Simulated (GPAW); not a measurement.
Records of electronic-structure calculations.

```cif
data_rb
_symmetry_space_group_name_H-M 'P 1'
_symmetry_Int_Tables_number 1
_cell_length_a 5.6050
_cell_length_b 5.6050
_cell_length_c 30.0125
_cell_angle_alpha 90.000
_cell_angle_beta 90.000
_cell_angle_gamma 90.000
_cell_volume 942.87
loop_
_atom_site_label
_atom_site_type_symbol
_atom_site_fract_x
_atom_site_fract_y
_atom_site_fract_z
_atom_site_occupancy
Rb1 Rb 0.00000 0.00000 0.73344 1
Rb2 Rb 0.50000 0.50000 0.64007 1
Rb3 Rb 0.00000 0.00000 0.54669 1
Rb4 Rb 0.50000 0.50000 0.45331 1
Rb5 Rb 0.00000 0.00000 0.35993 1
Rb6 Rb 0.50000 0.50000 0.26656 1
_calc_subject 'The (100) face of bcc Rb (6-atom slab): surface electronic structure'
_calc_method 'DFT, PBEsol, PAW datasets of GPAW, plane waves, scalar-relativistic'
_calc_program 'GPAW 26.7.0'
_calc_settings_of_one_run 'cutoff 420 eV, 8×8×1 k-mesh, Fermi-Dirac occupations, smearing width 0.05 eV, gpaw pw, DOS method Gaussian, spectral half width 0.05 eV, supercell matrix ([1, 0, 0], [0, 1, 0], [0, 0, 1]), primitive lattice ([5.605, 0.0, 0.0], [0.0, 5.605, 0.0], [0.0, 0.0, 30.0125]) Å, weights of the smooth orbitals' Fourier coefficients, renormalised'
_calc_cost '2 runs, 6.6 min in all on 4 MPI ranks of Intel Xeon Platinum 8488C (Sapphire Rapids), shared host (the runs of this entry)'
_calc_work_function '2.16 eV'
_calc_states_held_at_the_top '2.35 eV at M (38 % on each face)'
```

[Logs are printed without paths, hosts, clocks, repeated set-up lines and the standing remarks that a program may print on its own settings, such as how far it seeks lower states.]

[Hosts, paths, dates, database ids (printed as entryN), source tags and the programs' standing remarks are cut or masked in the printed files.]

[Maps of the electrostatic potential energy from the unnamed code leave out the sawtooth potential of an applied field or a dipole correction, so their vacuum need not be flat; work functions include it.]
